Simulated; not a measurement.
# Gd3SnC: parallel and opposed starts

Does Gd3SnC prefer parallel or opposed moments?

Main program and level: unnamed code; LDA with U = 6 eV on Gd f; plane-wave spin-polarised DFT, collinear, default PAW files, self-consistent single point.

### 1. The starting structure

It takes space group Pm-3m (No. 221, cubic). Conventional cell: a = 4.947 Å, b = 4.947 Å, c = 4.947 Å, α = 90.00°, β = 90.00°, γ = 90.00°. Nearest to Gd lie 2 C at 2.47 Å and 8 Gd at 3.50 Å and 4 Sn at 3.50 Å. Nearest to Sn lie 12 Gd at 3.50 Å. Nearest to C lie 6 Gd at 2.47 Å. Farther neighbours are not listed.

### 2. Start 1: ferro +++

The first start has every moment pointing the same way.

Input file input.yaml:

```yaml
crystal:
  lattice:
    - [4.9474780367, 0.0, 0.0]
    - [0.0, 4.9474780367, 0.0]
    - [0.0, 0.0, 4.9474780367]
  atoms:
    - { symbol: Gd, position: [0.5, 0.0, 0.0], spin: 7.0 }
    - { symbol: Gd, position: [0.0, 0.5, 0.0], spin: 7.0 }
    - { symbol: Gd, position: [0.0, 0.0, 0.5], spin: 7.0 }
    - { symbol: Sn, position: [0.5, 0.5, 0.5] }
    - { symbol: C, position: [0.0, 0.0, 0.0] }
magnetization:
  spin_polarized: true
kpoints:
  mp_grid: { grid: [8, 8, 8] }
hamiltonian:
  xc: lda
  hubbard:
    sites: [{ species: Gd, l: f, u_eff: 6.0 }]
    projectors: ortho-atomic
scf:
  occupations: { method: fermi_dirac, width: 0.1 }
  lower_state_search: "off"
checkpoint:
  write: ground.run
  compress: false
  write_wavefunctions: false
  write_every: 100000
```

The run is started by

```bash
$ dft run input.yaml --threads 4 --pin off --max-ram 8192MiB --backend cpu --events-out ev --progress --plain --runs-dir out
```

Numbers of over 12 decimals in the logs are rounded to 6 here.

Output:

```text
Engine: dft, aarch64-unknown-linux-gnu
Pseudopotentials: kind: paw
Pseudopotential: Gd, paw, valence charge 18, recommended cutoff 420 eV (normal), Gd.paw
Pseudopotential: Sn, paw, valence charge 14, recommended cutoff 420 eV (normal), Sn.paw
Pseudopotential: C, paw, valence charge 4, recommended cutoff 420 eV (normal), C.paw
Functional definition: SPW92
  exchange = slater_x
  correlation = pw_c
Crystal: 5 atoms, lattice volume = 121.102 Å³
Basis set: ecut = 420 eV, 2373 PW (Γ)
Bands: 56, of which v1, the nominal top of the filled ones, is band 36 counted from 1 (35 counted from 0)
Symmetry: 48 space group operations
Space group: Pm-3m (ITA 221), of the structure as read, at distance tolerance 4.9e-5 Å
Magnetic group: BNS 221.92 (UNI 1594), of the structure as read, at distance tolerance 4.9e-5 Å
k-points: 35 of 512
Non-local potential: Gd, projectors of the file, l = 0: 3, l = 1: 2, l = 2: 2, l = 3: 3
Non-local potential: Sn, projectors of the file, l = 0: 2, l = 1: 2, l = 2: 2, l = 3: 2
Non-local potential: C, projectors of the file, l = 0: 2, l = 1: 2, l = 2: 1
PAW form: soft (Blöchl's): semilocal exchange-correlation on the pseudo side does not see the compensation charge
PAW frozen core: Gd, regenerated for the run's functional, and the local potential with it (the file was generated under x = pbe(κ = 0.804, μ = 0.219515), c = pbe(β = 0.066725))
PAW frozen core: Sn, regenerated for the run's functional, and the local potential with it (the file was generated under x = pbe(κ = 0.804, μ = 0.219515), c = pbe(β = 0.066725))
PAW frozen core: C, regenerated for the run's functional, and the local potential with it (the file was generated under x = pbe(κ = 0.804, μ = 0.219515), c = pbe(β = 0.066725))
PAW one-centre angular grid: Gd, 590 points (default); XC on 64 Gauss nodes
PAW one-centre angular grid: Sn, 590 points (default); XC on 64 Gauss nodes
PAW one-centre angular grid: C, 110 points (default); XC on 64 Gauss nodes
Initial density: superposition of atomic densities (chi_scale 0.1, normalization cell, long waves kept (reshape's long-wave potential 0.00 eV rms))
Starting moments: Σ|m| = 21 μB on 3 of 5 sites
Initial wavefunctions: pseudopotential atomic-orbital guess
Functional: x = slater, c = lda
SCF iter   1: F=—  HF=-33499.971428 eV  |F-HF|=—  |Δ(HF+E_count)|=         —  Δρ=2.71e-1 (↑2.14e-1 ↓2.71e-1)  dr2=1.21e1  dr2_m=6.45e1  M=22.060 μB ∫|m|=22.686 μB  β_m=1.00  ethr=3.10e-3  ⟨swp⟩=6.1  Hψ=13480  notcnv=0
preconditioner: auto → Kerker (q_TF=auto, 2.502 Å⁻¹)  [metal: Δε(μ)=0.006 eV  Ē_g=14.347 eV  σ=0.100 eV  W_gap=0.02  n_scr=26 (ndim 8)  ℏωp=27.4 eV  f_vac=0.000  D(μ)=1.59/eV (n_scr^D=6)]
spin=Collinear: Kerker preconditioning applied to the charge; magnetization (m = ρ↑ − ρ↓) channel mixes plain (no charge-response kernel on spin).
SCF iter   2: F=—  HF=-33488.475898 eV  |F-HF|=—  |Δ(HF+E_count)|=    1.15e1  Δρ=3.73e-2 (↑1.59e-2 ↓3.73e-2)  dr2=4.29e0  dr2_m=3.43e-1  M=21.740 μB ∫|m|=22.393 μB  β_m=1.00  ethr=3.10e-3  ⟨swp⟩=3.0  Hψ=9355  notcnv=0  defer=157
SCF iter   3: F=—  HF=-33496.278422 eV  |F-HF|=—  |Δ(HF+E_count)|=    7.80e0  Δρ=9.99e-3 (↑9.07e-3 ↓9.99e-3)  dr2=4.64e-1  dr2_m=1.54e-3  M=21.627 μB ∫|m|=22.216 μB  β_m=0.30  ethr=3.10e-3  ⟨swp⟩=3.0  Hψ=8015  notcnv=0  defer=147
SCF iter   4: F=—  HF=-33501.054071 eV  |F-HF|=—  |Δ(HF+E_count)|=    4.78e0  Δρ=3.75e-3 (↑3.66e-3 ↓3.75e-3)  dr2=7.06e-2  dr2_m=7.13e-3  M=21.611 μB ∫|m|=22.191 μB  β_m=0.30  ethr=6.44e-4  ⟨swp⟩=3.6  Hψ=9978  notcnv=0  defer=38
SCF iter   5: F=—  HF=-33503.330955 eV  |F-HF|=—  |Δ(HF+E_count)|=    2.28e0  Δρ=4.85e-3 (↑4.85e-3 ↓3.01e-3)  dr2=1.68e-2  dr2_m=1.07e-2  M=21.605 μB ∫|m|=22.175 μB  β_m=1.00  ethr=9.81e-5  ⟨swp⟩=2.0  Hψ=7066  notcnv=0  defer=38
SCF iter   6: F=—  HF=-33504.425564 eV  |F-HF|=—  |Δ(HF+E_count)|=    1.09e0  Δρ=2.46e-3 (↑2.46e-3 ↓1.52e-3)  dr2=1.38e-2  dr2_m=7.86e-4  M=21.594 μB ∫|m|=22.152 μB  β_m=1.00  ethr=2.34e-5  ⟨swp⟩=2.0  Hψ=6801  notcnv=0  defer=38
SCF iter   7: F=—  HF=-33504.981577 eV  |F-HF|=—  |Δ(HF+E_count)|=   5.56e-1  Δρ=3.52e-3 (↑3.52e-3 ↓1.20e-3)  dr2=2.17e-2  dr2_m=1.91e-3  M=21.587 μB ∫|m|=22.139 μB  β_m=0.30  ethr=1.92e-5  ⟨swp⟩=2.6  Hψ=8783  notcnv=0  defer=43
SCF iter   8: F=—  HF=-33505.221458 eV  |F-HF|=—  |Δ(HF+E_count)|=   2.40e-1  Δρ=6.14e-4 (↑6.14e-4 ↓5.56e-4)  dr2=3.20e-4  dr2_m=3.18e-4  M=21.587 μB ∫|m|=22.135 μB  β_m=0.30  ethr=1.92e-5  ⟨swp⟩=2.7  Hψ=8384  notcnv=0  defer=59
SCF iter   9: F=—  HF=-33505.357900 eV  |F-HF|=—  |Δ(HF+E_count)|=   1.36e-1  Δρ=6.97e-4 (↑6.97e-4 ↓5.24e-4)  dr2=1.49e-4  dr2_m=3.87e-4  M=21.585 μB ∫|m|=22.130 μB  β_m=0.30  ethr=4.44e-7  ⟨swp⟩=2.0  Hψ=7152  notcnv=0  defer=61
Mixer restart at iter 9: flushing history
spin-set hold released at iteration 9 (site moments contracting): the magnetisation degrees of freedom join the quasi-Newton model from the next iteration; the mixer history was flushed
SCF iter  10: F=—  HF=-33505.426078 eV  |F-HF|=—  |Δ(HF+E_count)|=   6.82e-2  Δρ=6.28e-4 (↑6.28e-4 ↓5.24e-4)  dr2=5.96e-5  dr2_m=3.56e-4  M=21.584 μB ∫|m|=22.127 μB  β_m=0.65  ethr=2.07e-7  ⟨swp⟩=2.0  Hψ=7130  notcnv=0  defer=61
SCF iter  11: F=—  HF=-33505.494349 eV  |F-HF|=—  |Δ(HF+E_count)|=   6.83e-2  Δρ=4.30e-4 (↑4.30e-4 ↓1.31e-4)  dr2=9.33e-5  dr2_m=8.33e-5  M=21.580 μB ∫|m|=22.118 μB  β_m=0.69  ethr=8.27e-8  ⟨swp⟩=3.1  Hψ=9789  notcnv=0  defer=51
SCF iter  12: F=—  HF=-33505.494325 eV  |F-HF|=—  |Δ(HF+E_count)|=   2.36e-5  Δρ=7.13e-5 (↑6.80e-5 ↓7.13e-5)  dr2=1.62e-6  dr2_m=4.95e-6  M=21.581 μB ∫|m|=22.119 μB  β_m=0.72  ethr=8.27e-8  ⟨swp⟩=2.0  Hψ=6400  notcnv=0  defer=51
SCF iter  13: F=—  HF=-33505.494322 eV  |F-HF|=—  |Δ(HF+E_count)|=   3.51e-6  Δρ=6.37e-5 (↑6.37e-5 ↓1.48e-5)  dr2=4.54e-6  dr2_m=1.23e-6  M=21.581 μB ∫|m|=22.118 μB  β_m=0.71  ethr=2.24e-9  ⟨swp⟩=2.5  Hψ=7079  notcnv=0  defer=51
SCF iter  14: F=—  HF=-33505.494321 eV  |F-HF|=—  |Δ(HF+E_count)|=   1.34e-6  Δρ=2.29e-5 (↑2.29e-5 ↓7.37e-6)  dr2=6.19e-7  dr2_m=1.73e-7  M=21.581 μB ∫|m|=22.119 μB  β_m=0.71  ethr=2.24e-9  ⟨swp⟩=2.0  Hψ=6393  notcnv=0  defer=51
SCF iter  15: F=-33505.494320 eV  HF=-33505.494320 eV  |F-HF|=4.48e-8  |Δ(HF+E_count)|=   2.43e-7  Δρ=4.53e-6 (↑4.53e-6 ↓2.47e-6)  dr2=5.25e-8  dr2_m=6.30e-9  M=21.581 μB ∫|m|=22.119 μB  ethr=1.39e-10  ⟨swp⟩=1.4  Hψ=10819  notcnv=0
SCF 1 converged in 15 iterations: F = -33505.494320 eV  dr2 = 5.25e-8
  greatest PAW one-centre occupation: 0.997 electrons in one spin orbital (limit 2), on the Gd atom at site 2 (counted from 0), in its partial waves of l = 0
SCF converged after 15 iterations
Magnetization: 21.5812 μB (46.7906 up, 25.2094 down)
Absolute magnetization: 22.1200 μB (∫|ρ↑−ρ↓|, with the PAW one-centre terms)
Spin contamination: 0.0574 ħ² per cell (⟨S²⟩ above its minimum at these occupations)
Per-site moments (μB) at R_I (Å): [(6.973805, 1.020417), (6.973805, 1.020417), (6.973805, 1.020417), (-0.089496, 1.443088), (-0.172954, 1.020417)]
Free energy (F): -33505.494320 eV
Harris-Foulkes:  -33505.494320 eV  (|F-HF|=4.48e-8)
Internal energy: -33505.431094 eV  (E = F + TS)
E sigma→0 (E₀):  -33505.462707 eV
Entropy (-TS):   -0.063226 eV (-12.645 meV/atom)
Fermi energy:    12.899180 eV
--- Per-component energies (eV) ---
  E_band       = -157.037314
  E_kinetic    = 1495.660072
  E_local      = -6992.463133  (includes V_loc(G=0)·N_el)
  E_nonlocal   = 872.874086
  E_hartree    = 3067.531659
  E_xc         = -1124.908491
  E_vxc        = -920.939923  (∫ρ·V_xc dr)
  E_hubbard    = 0.348926  (on-site DFT+U / exact-exchange correction)
  E_vhub       = -62.510284  (the Hubbard potential's part of the band-sum identity)
  E_paw        = -22819.367491  (= ΣΔE_a)
  E_vpaw       = -684.733418  (= ΣTr[D̂ρ^β])
  E_aug_tail   = 0.000007  (compensation charges beyond the density's cutoff)
  E_ewald      = -8009.431559
  E_core_change = 4.324830  (= ΣΔE_core)
  E_smearing   = -0.063226  (= −TS)
  E_closure    = 0.000000  (closes the sum)
  Σ components = -33505.494320   (vs F -33505.494320, Δ=0.00e0)
Occupation matrices written to <dir>
```

The job ended after 13 s (4 threads of Arm Neoverse V2, shared host; peak memory 0.75 GiB; 48 s of CPU time).

The column dr2 measures how far the density is from self-consistency, as an energy; F and HF (Harris–Foulkes) agree once it is small.

Site moment by atom:

| atom | site moment (μB) |
| --- | --- |
| Gd1 | 6.97 |
| Gd2 | 6.97 |
| Gd3 | 6.97 |
| Sn4 | -0.09 |
| C5 | -0.17 |

The run ends ferromagnetic, with moments up to 6.97 μB.

### 3. Order 2, typed as ferri ++−

Opposed moments come next; the k mesh has the same density, so that energies compare.

input.yaml: that of step 2 with these lines changed.

```diff
@@ -8,3 +8,3 @@
     - { symbol: Gd, position: [0.0, 0.5, 0.0], spin: 7.0 }
-    - { symbol: Gd, position: [0.0, 0.0, 0.5], spin: 7.0 }
+    - { symbol: Gd, position: [0.0, 0.0, 0.5], spin: -7.0 }
     - { symbol: Sn, position: [0.5, 0.5, 0.5] }
```

Output:

```text
[...]
Crystal: 5 atoms, lattice volume = 121.102 Å³
Basis set: ecut = 420 eV, 2373 PW (Γ)
Bands: 56, of which v1, the nominal top of the filled ones, is band 36 counted from 1 (35 counted from 0)
Symmetry: 16 space group operations
[...]
k-points: 75 of 512
[...]
Starting moments: Σ|m| = 21 μB on 3 of 5 sites
[...]
SCF iter   1: F=—  HF=-33500.331259 eV  |F-HF|=—  |Δ(HF+E_count)|=         —  Δρ=2.54e-1 (↑2.35e-1 ↓2.54e-1)  dr2=1.20e1  dr2_m=6.48e1  M=7.406 μB ∫|m|=22.130 μB  β_m=1.00  ethr=3.10e-3  ⟨swp⟩=6.0  Hψ=30173  notcnv=0  defer=23
[...]
SCF iter  15: F=-33505.452478 eV  HF=-33505.452478 eV  |F-HF|=9.50e-9  |Δ(HF+E_count)|=   4.57e-8  Δρ=1.10e-6 (↑1.04e-6 ↓1.10e-6)  dr2=1.17e-8  dr2_m=5.31e-11  M=7.196 μB ∫|m|=21.688 μB  ethr=1.39e-10  ⟨swp⟩=9.8  Hψ=25041  notcnv=0
SCF 1 converged in 15 iterations: F = -33505.452478 eV  dr2 = 1.17e-8
[...]
SCF converged after 15 iterations
Magnetization: 7.1959 μB (39.5979 up, 32.4021 down)
Absolute magnetization: 21.6886 μB (∫|ρ↑−ρ↓|, with the PAW one-centre terms)
[...]
Per-site moments (μB) at R_I (Å): [(6.960699, 1.020417), (6.960699, 1.020417), (-6.947564, 1.020417), (-0.029526, 1.443088), (-0.056529, 1.020417)]
Free energy (F): -33505.452478 eV
[...]
Internal energy: -33505.384304 eV  (E = F + TS)
E sigma→0 (E₀):  -33505.418391 eV
Entropy (-TS):   -0.068174 eV (-13.635 meV/atom)
Fermi energy:    12.911355 eV
[...]
Occupation matrices written to <dir>
```

Wall time 26 s (4 threads); peak memory 1.2 GiB.

Site moment by atom:

| atom | site moment (μB) |
| --- | --- |
| Gd1 | 6.96 |
| Gd2 | 6.96 |
| Gd3 | -6.95 |
| Sn4 | -0.03 |
| C5 | -0.06 |

The run ends ferrimagnetic, with moments up to 6.96 μB, 8.37 meV an atom above the first run in free energy.

### 4. Order 3, typed as antiferro q=(0,0,1/2) +−−++−

Wavevectors q are in fractions of the reciprocal vectors of the first cell as typed.

The cell is doubled to 10 atoms to hold this order.

input.yaml, the sections that differ from step 3:

```yaml
crystal:
  lattice:
    - [4.9474780367, 0.0, 0.0]
    - [0.0, 4.9474780367, 0.0]
    - [0.0, 0.0, 9.8949560734]
  atoms:
    - { symbol: Gd, position: [0.5, 0.0, 0.0], spin: 7.0 }
    - { symbol: Gd, position: [0.5, 0.0, 0.5], spin: -7.0 }
    - { symbol: Gd, position: [0.0, 0.5, 0.0], spin: -7.0 }
    - { symbol: Gd, position: [0.0, 0.5, 0.5], spin: 7.0 }
    - { symbol: Gd, position: [0.0, 0.0, 0.25], spin: 7.0 }
    - { symbol: Gd, position: [0.0, 0.0, 0.75], spin: -7.0 }
    - { symbol: Sn, position: [0.5, 0.5, 0.25] }
    - { symbol: Sn, position: [0.5, 0.5, 0.75] }
    - { symbol: C, position: [0.0, 0.0, 0.0] }
    - { symbol: C, position: [0.0, 0.0, 0.5] }
kpoints:
  mp_grid: { grid: [8, 8, 4] }
# magnetization, hamiltonian, scf, checkpoint: as in step 3
```

Output:

```text
[...]
Crystal: 10 atoms, lattice volume = 242.204 Å³
Basis set: ecut = 420 eV, 4765 PW (Γ)
Bands: 112, of which v1, the nominal top of the filled ones, is band 72 counted from 1 (71 counted from 0)
Symmetry: 8 space group operations
[...]
k-points: 45 of 256 (time reversal used)
[...]
Starting moments: Σ|m| = 42 μB on 6 of 10 sites
[...]
Free energy (F): -67010.926109 eV
[...]
Internal energy: -67010.784044 eV  (E = F + TS)
E sigma→0 (E₀):  -67010.855076 eV
Entropy (-TS):   -0.142065 eV (-14.207 meV/atom)
Fermi energy:    12.907071 eV
[...]
Occupation matrices written to <dir>
[key lines of the parts left out:]
SCF converged after 15 iterations
Magnetization: 0.0000 μB (72.0000 up, 72.0000 down)
```

Wall time 59 s (4 threads); peak memory 2.2 GiB.

Site moment by atom:

| atom | site moment (μB) |
| --- | --- |
| Gd1 | 6.97 |
| Gd2 | -6.97 |
| Gd3 | -6.97 |
| Gd4 | 6.97 |
| Gd5 | 6.95 |
| Gd6 | -6.95 |
| Sn7 | -0.03 |
| Sn8 | 0.03 |
| C9 | 0.00 |
| C10 | 0.00 |

The run ends antiferromagnetic, with moments up to 6.97 μB, 6.25 meV an atom above the first run in free energy.

### 5. Start 4: antiferro q=(1/2,1/2,1/2) +−+−+−

A self-consistent run from these starting moments shows which magnetic state they lead to.

This order needs a doubled cell of 10 atoms.

This run holds the same structure in another cell (a 4.947 → 9.895 Å, b 4.947 → 6.997 Å, c 9.895 → 6.997 Å, α 90.0 → 60.0°, β 90.0 → 45.0°, γ 90.0 → 45.0°).

input.yaml, the sections that differ from step 4:

```yaml
crystal:
  lattice:
    - [9.8949560734, 0.0, 0.0]
    - [4.9474780367, 4.9474780367, 0.0]
    - [4.9474780367, 0.0, 4.9474780367]
  atoms:
    - { symbol: Gd, position: [0.25, 0.0, 0.0], spin: 7.0 }
    - { symbol: Gd, position: [0.75, 0.0, 0.0], spin: -7.0 }
    - { symbol: Gd, position: [0.75, 0.5, 0.0], spin: 7.0 }
    - { symbol: Gd, position: [0.25, 0.5, 0.0], spin: -7.0 }
    - { symbol: Gd, position: [0.75, 0.0, 0.5], spin: 7.0 }
    - { symbol: Gd, position: [0.25, 0.0, 0.5], spin: -7.0 }
    - { symbol: Sn, position: [0.75, 0.5, 0.5] }
    - { symbol: Sn, position: [0.25, 0.5, 0.5] }
    - { symbol: C, position: [0.0, 0.0, 0.0] }
    - { symbol: C, position: [0.5, 0.0, 0.0] }
kpoints:
  mp_grid: { grid: [4, 8, 8] }
# magnetization, hamiltonian, scf, checkpoint: as in step 4
```

Output:

```text
[...]
Crystal: 10 atoms, lattice volume = 242.204 Å³
Basis set: ecut = 420 eV, 4693 PW (Γ)
Bands: 112, of which v1, the nominal top of the filled ones, is band 72 counted from 1 (71 counted from 0)
Symmetry: 12 space group operations
[...]
k-points: 35 of 256
[...]
Starting moments: Σ|m| = 42 μB on 6 of 10 sites
[...]
Free energy (F): -67010.944649 eV
[...]
Internal energy: -67010.799351 eV  (E = F + TS)
E sigma→0 (E₀):  -67010.872000 eV
Entropy (-TS):   -0.145298 eV (-14.530 meV/atom)
Fermi energy:    12.888322 eV
[...]
Occupation matrices written to <dir>
[key lines of the parts left out:]
SCF converged after 14 iterations
Magnetization: 0.0000 μB (72.0000 up, 72.0000 down)
```

It took 29 s on 4 threads; peak memory 2 GiB.

The run ends antiferromagnetic, with moments up to 6.97 μB, 4.40 meV an atom above the first run in free energy.

### 6. Start 5: antiferro q=(0,1/2,1/2) +−+−+−

The density is converged from the given moments; the state reached depends on that start.

The cell is doubled to 10 atoms to hold this order.

This run holds the same structure in another cell (a 9.895 → 4.947 Å, b 6.997 → 9.895 Å, α 60.0 → 45.0°, β 45.0 → 90.0°, γ 45.0 → 90.0°).

input.yaml, the sections that differ from step 5:

```yaml
crystal:
  lattice:
    - [4.9474780367, 0.0, 0.0]
    - [0.0, 9.8949560734, 0.0]
    - [0.0, 4.9474780367, 4.9474780367]
  atoms:
    - { symbol: Gd, position: [0.5, 0.0, 0.0], spin: 7.0 }
    - { symbol: Gd, position: [0.5, 0.5, 0.0], spin: -7.0 }
    - { symbol: Gd, position: [0.0, 0.25, 0.0], spin: 7.0 }
    - { symbol: Gd, position: [0.0, 0.75, 0.0], spin: -7.0 }
    - { symbol: Gd, position: [0.0, 0.75, 0.5], spin: 7.0 }
    - { symbol: Gd, position: [0.0, 0.25, 0.5], spin: -7.0 }
    - { symbol: Sn, position: [0.5, 0.0, 0.5] }
    - { symbol: Sn, position: [0.5, 0.5, 0.5] }
    - { symbol: C, position: [0.0, 0.0, 0.0] }
    - { symbol: C, position: [0.0, 0.5, 0.0] }
kpoints:
  mp_grid: { grid: [8, 4, 8] }
# magnetization, hamiltonian, scf, checkpoint: as in step 5
```

Output:

```text
[...]
Crystal: 10 atoms, lattice volume = 242.204 Å³
Basis set: ecut = 420 eV, 4733 PW (Γ)
Bands: 112, of which v1, the nominal top of the filled ones, is band 72 counted from 1 (71 counted from 0)
Symmetry: 4 space group operations
[...]
k-points: 65 of 256 (time reversal used)
[...]
Starting moments: Σ|m| = 42 μB on 6 of 10 sites
[...]
Free energy (F): -67010.947585 eV
[...]
Internal energy: -67010.810725 eV  (E = F + TS)
E sigma→0 (E₀):  -67010.879155 eV
Entropy (-TS):   -0.136860 eV (-13.686 meV/atom)
Fermi energy:    12.905555 eV
[...]
Occupation matrices written to <dir>
[key lines of the parts left out:]
SCF converged after 19 iterations
Magnetization: 0.0000 μB (72.0000 up, 72.0000 down)
```

Wall time 1.9 min (4 threads); peak memory 2.8 GiB; 7.6 min of CPU time.

The run ends antiferromagnetic, with moments up to 6.97 μB, 4.11 meV an atom above the first run in free energy.

### 7. Energies of the orders

Lowest of the starts tried; no proof of the ground state. Ranking, by row:

| typed order | final state | order kept | energy over the lowest (meV an atom) | energy (meV a magnetic atom) | largest moment (μB) | net moment (μB a cell) | atoms |
| --- | --- | --- | --- | --- | --- | --- | --- |
| ferro +++ | ferromagnetic | yes | 0 | 0 | 6.974 | 21.58 | 5 |
| antiferro q=(0,1/2,1/2) +-+-+- | antiferromagnetic | yes | 4.106 | 6.843 | 6.967 | 0 | 10 |
| antiferro q=(1/2,1/2,1/2) +-+-+- | antiferromagnetic | yes | 4.399 | 7.332 | 6.966 | 0 | 10 |
| antiferro q=(0,0,1/2) +--++- | antiferromagnetic | yes | 6.253 | 10.42 | 6.966 | 0 | 10 |
| ferri ++- | ferrimagnetic | yes | 8.368 | 13.95 | 6.961 | 7.196 | 5 |

### 8. Against a Heisenberg model

Couplings from a run on the lowest state (constrained moments), the nearest shells, then any above a tenth of the largest J:

| pair | distance (Å) | mean J (meV) | range within the shell (meV) |
| --- | --- | --- | --- |
| Gd–Gd | 3.50 | 1.06 | 0 |
| Gd–Gd | 4.95 | -0.281 | 0.89 |
| Gd–Gd | 6.06 | 0.119 | 0 |
| Gd–Gd | 7.00 | -0.0480 | 0.68 |
| Gd–Gd | 7.82 | 0.0342 | 0 |
| Gd–Gd | 8.57 | 0.0428 | 0 |
| Gd–Gd | 9.26 | 0.0347 | 0 |
| Gd–Gd | 9.89 | -0.0329 | 0.082 |

With E = −Σ J e·e over ordered pairs, summed pair by pair out to 10.50 Å, the orders cost (meV a magnetic atom):

| typed order | self-consistent | from the couplings |
| --- | --- | --- |
| ferro +++ | 0.0 | 0.0 |
| antiferro q=(0,1/2,1/2) +-+-+- | 6.8 | 8.6 |
| antiferro q=(1/2,1/2,1/2) +-+-+- | 7.3 | 9.0 |
| antiferro q=(0,0,1/2) +--++- | 10.4 | 12.3 |
| ferri ++- | 13.9 | 15.5 |

### 9. Outcome

| Property | Result |
| --- | --- |
| lowest state found | ferromagnetic (typed ferro +++) |
| largest site moment in that state | 6.97 μB |
| net moment a cell in that state | 21.6 μB |
| next state | antiferromagnetic, 6.84 meV a magnetic atom higher |

In words: Of the runs that finished, the ferromagnetic state from the start «ferro +++» lies lowest, with moments up to 6.97 μB, 6.8 meV a magnetic atom below the next, an antiferromagnetic state. The moments on Gd change by no more than 1 % between the orders, so they keep their size. The couplings rank the orders as the self-consistent runs do; the largest miss is 1.89 meV, on an order at 10.4 meV.

What this leaves open: Only free energies at a smearing of 0.1 eV are compared; with states at the Fermi level the differences shift at zero width. Only 5 distinct end states were reached, which is no proof of the ground state: further patterns and wavevectors are not in the ranking. The cell is a computed entry of a database, at its computed volume; whether it is the phase that this substance takes at low temperature was not checked, so the results belong to this structure alone. The program's own search for lower states was off in the run that this rests on. The 4f shell is half filled, so it carries no orbital moment to first order.

[Logs and program files are shortened in this print: banners, set-up blocks, solver, clock and traceback lines can be left out without a mark of their own.]

[Logs are printed without paths, hosts, clocks, repeated set-up lines and the standing remarks that a program may print on its own settings, such as how far it seeks lower states.]

[Hosts, paths, dates, database ids (printed as entryN), source tags and the programs' standing remarks are cut or masked in the printed files.]

[Where a cell is said to come from a database of computed structures, the database is the Materials Project.]
